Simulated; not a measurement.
**LuAlO3 (Pnma): a many-body input that goes wrong, and its mend**

Aim: the G0W0 gap of LuAlO3 (Pnma). The first input has a fault.

Program: an electronic-structure code. Level of theory: G0W0 on LDA, plane waves, PAW. Results are calculated unless marked as measured.

In doubt: one-shot GW on d or f shells is unsure, so the values of those runs are not to be relied on.

### 1. Set-up

Symmetry: Pnma, No. 62, orthorhombic system. The conventional cell has a = 5.362 Å, b = 7.360 Å, c = 5.120 Å, α = 90.00°, β = 90.00°, γ = 90.00°. Nearest to Lu lie 8 O at 2.19 to 2.59 Å. Nearest to Al lie 6 O at 1.92 to 1.94 Å. Nearest to O lie 2 Al at 1.92 Å and 2 Lu at 2.19 to 2.25 Å. O has 2 Al at 1.92 to 1.94 Å and 3 Lu at 2.23 to 2.59 Å nearest. Farther neighbours and most contacts between anions are not listed.

The cell and positions are those that the Materials Project relaxed with its own functionals (PBE, PBE+U or r2SCAN), kept fixed. Spin-orbit coupling is left out unless a step names it. The default PAW set here is soft_2. Its files were made with PBE.

### 2. First try

input.yaml reads:

```yaml
crystal:
  lattice:
    - [5.361787, 0.0, 0.0]
    - [0.0, 7.36044, 0.0]
    - [0.0, 0.0, 5.119996]
  atoms:
    - { symbol: Lu, position: [0.936424, 0.75, 0.017124] }
    - { symbol: Lu, position: [0.436424, 0.75, 0.482876] }
    - { symbol: Lu, position: [0.563576, 0.25, 0.517124] }
    - { symbol: Lu, position: [0.063576, 0.25, 0.982876] }
    - { symbol: Al, position: [0.5, 0.0, 0.0] }
    - { symbol: Al, position: [0.5, 0.5, 0.0] }
    - { symbol: Al, position: [0.0, 0.0, 0.5] }
    - { symbol: Al, position: [0.0, 0.5, 0.5] }
    - { symbol: O, position: [0.46717, 0.25, 0.102102] }
    - { symbol: O, position: [0.200364, 0.552919, 0.198775] }
    - { symbol: O, position: [0.200364, 0.947081, 0.198775] }
    - { symbol: O, position: [0.700364, 0.947081, 0.301225] }
    - { symbol: O, position: [0.700364, 0.552919, 0.301225] }
    - { symbol: O, position: [0.96717, 0.25, 0.397898] }
    - { symbol: O, position: [0.03283, 0.75, 0.602102] }
    - { symbol: O, position: [0.299636, 0.052919, 0.698775] }
    - { symbol: O, position: [0.299636, 0.447081, 0.698775] }
    - { symbol: O, position: [0.799636, 0.052919, 0.801225] }
    - { symbol: O, position: [0.799636, 0.447081, 0.801225] }
    - { symbol: O, position: [0.53283, 0.75, 0.897898] }
kpoints:
  mp_grid: { grid: [2, 2, 2] }
hamiltonian:
  xc: lda
scf:
  occupations: { method: fixed }
gw:
  n_empty_bands: 213
  ecut_chi: 60
  qp_bands: [v4, c4]
  qp_kpoints: [[0.137, 0.291, 0]]
  screening: { model: contour_deformation }
```

On the command line:

```
> dft run input.yaml --threads 24 --pin off --max-ram 82944MiB --backend cuda --events-out ev --progress --plain --runs-dir out --devices 1 --max-vram 78GiB
```

Numbers of over 12 decimals in the logs are rounded to 6 here.

Log:

```text
Error: invalid value for `gw.qp_kpoints`: the listed point [0.137, 0.291, 0.0] is no point of the k-mesh [2, 2, 2] (kpoints.mp_grid); the nearest is [0.0, 0.5, 0.0]
```

Elapsed: 0.13 s, on 24 threads of Arm Neoverse V2, shared host; peak memory 0.053 GiB.

**Diagnosis.**

The program refused the input before any cycle.

The program's message: “Error: invalid value for `gw.qp_kpoints`: the listed point [0.137, 0.291, 0.0] is no point of the k-mesh [2, 2, 2] (kpoints.mp_grid); the nearest is [0.0, 0.5, 0.0]”

The fault: point off the mesh. Quasiparticle levels are computed on points of the mesh alone.

### 3. A better input

Now the one-shot GW correction: screening in the RPA, then the self-energy of the levels asked for.

input.yaml, as its differences from that of step 2:

```diff
@@ -33,6 +33,6 @@
 gw:
-  n_empty_bands: 213
-  ecut_chi: 60
+  n_empty_bands: 431
+  ecut_chi: 96
   qp_bands: [v4, c4]
-  qp_kpoints: [[0.137, 0.291, 0]]
+  qp_kpoints: band_edges
   screening: { model: contour_deformation }
```

Log:

```text
GPUs: using 1 of 1 available (devices: 1).
[...]
Crystal: 20 atoms, lattice volume = 202.061 Å³
Basis set: ecut = 420 eV, 3969 PW (Γ)
Bands: 112, of which v1, the nominal top of the filled ones, is band 92 counted from 1 (91 counted from 0)
Symmetry: 8 space group operations
[...]
k-points: 8
[...]
SCF iter   1: F=—  HF=-66725.527532 eV  |F-HF|=—  |Δ(HF+E_count)|=         —  Δρ=1.91e-2  dr2=6.73e-1  ethr=1.77e-3  ⟨swp⟩=6.0  Hψ=3539  notcnv=0  defer=130
[...]
SCF iter   9: F=-66725.328965 eV  HF=-66725.328965 eV  |F-HF|=4.84e-8  |Δ(HF+E_count)|=   1.48e-7  Δρ=4.82e-6  dr2=5.70e-8  ethr=5.43e-11  ⟨swp⟩=14.0  Hψ=6165  notcnv=0
SCF 1 converged in 9 iterations: F = -66725.328965 eV  dr2 = 5.70e-8
[...]
NSCF: frozen V_eff on 8 k-points
[...]
SCF converged after 9 iterations
[...]
0    96     18.0753   -10.9055    -4.5582   -17.1381  0.8262    19.7727    19.7496  root
     1    89     11.0916   -30.4802     5.0974   -24.4855  0.7843    10.1869    10.1944  root
     1    90     11.0916   -30.4802     5.0974   -24.4855  0.7843    10.1869    10.1944  root
     1    91     11.3895   -31.8301     5.1737   -25.7314  0.7846    10.4568    10.4646  root
     1    92     11.3895   -31.8301     5.1737   -25.7314  0.7846    10.4568    10.4646  root
     1    93     17.7051    -9.5174    -4.6406   -15.7288  0.8328    19.2955    19.2758  root
     1    94     17.7051    -9.5174    -4.6406   -15.7288  0.8328    19.2955    19.2758  root
     1    95     18.3646   -10.1125    -4.6903   -16.4122  0.8310    19.9952    19.9741  root
[...]
7    93     18.3251    -9.9904    -4.6676   -16.2611  0.8282    19.9498    19.9282  root
     7    94     18.3251    -9.9904    -4.6676   -16.2611  0.8282    19.9498    19.9282  root
     7    95     18.3251    -9.9904    -4.6676   -16.2611  0.8282    19.9498    19.9282  root
     7    96     18.3251    -9.9904    -4.6676   -16.2611  0.8282    19.9498    19.9282  root
```

Wall time 4.5 s (1 × NVIDIA GB200 (shared by 2 runs) with 24 threads); peak memory 1.6 GiB.

The column dr2 measures how far the density is from self-consistency, as an energy; F and HF (Harris–Foulkes) agree once it is small.

Numbers from this step:

* bands summed: 523
* RPA ε∞ on this mesh (eigenvalues): 3.965, 4.158, 4.168
* plane waves in the screening matrix: 415
* q-points in the mesh: 8
* G0W0 gap on the mesh: 7.631 eV
* k of the valence top: 0, 0, 0
* k of the conduction bottom: 0, 0, 0
* starting gap on the mesh: 5.617 eV
* Z at the valence top: 0.7867
* Z at the conduction bottom: 0.8358
* least direct G0W0 gap on the computed points: 7.631 eV

The gap on the mesh goes from 5.62 eV to 7.63 eV, a correction of +2.01 eV. Between the two edge states, bare exchange in place of the xc potential would open the gap by 11.01 eV, and correlation takes back 9.00 eV.

### 4. What came out

```
first try  : refused after 0.13 s
better run : G0W0 gap on the mesh 7.63 eV (2×2×2 mesh, 431 empty bands, screening to 96 eV)
```

What this shows: The second run differs in: empty bands, screening cutoff (eV) and points asked. Bands and cutoff are finite, so the gap is not at the basis limit. The miss can reach some tenths of an eV and take either sign; the mesh is an error of its own. The 2×2×2 mesh is coarse for this cell (its supercell is 10 Å along the shortest edge). The RPA ε∞ on it, from the LDA start, is 3.96, 4.16 and 4.17; such meshes misread the long-range screening, most where the gap is narrow. The many-body steps are scalar-relativistic: spin-orbit coupling is not in them.

[Paths, hosts, dates, memory and timing lines, banners, echoed tables and standing remarks are left out of the program output.]

[Logs are printed without paths, hosts, clocks, repeated set-up lines and the standing remarks that a program may print on its own settings, such as how far it seeks lower states.]

[Runs of the session that timed out or met a known fault of the program may be left out.]

[Cells called generated may have been cut or substituted from an entry of the Crystallography Open Database or the Materials Project.]

[Hosts, paths, dates, database ids (printed as entryN), source tags and the programs' standing remarks are cut or masked in the printed files.]
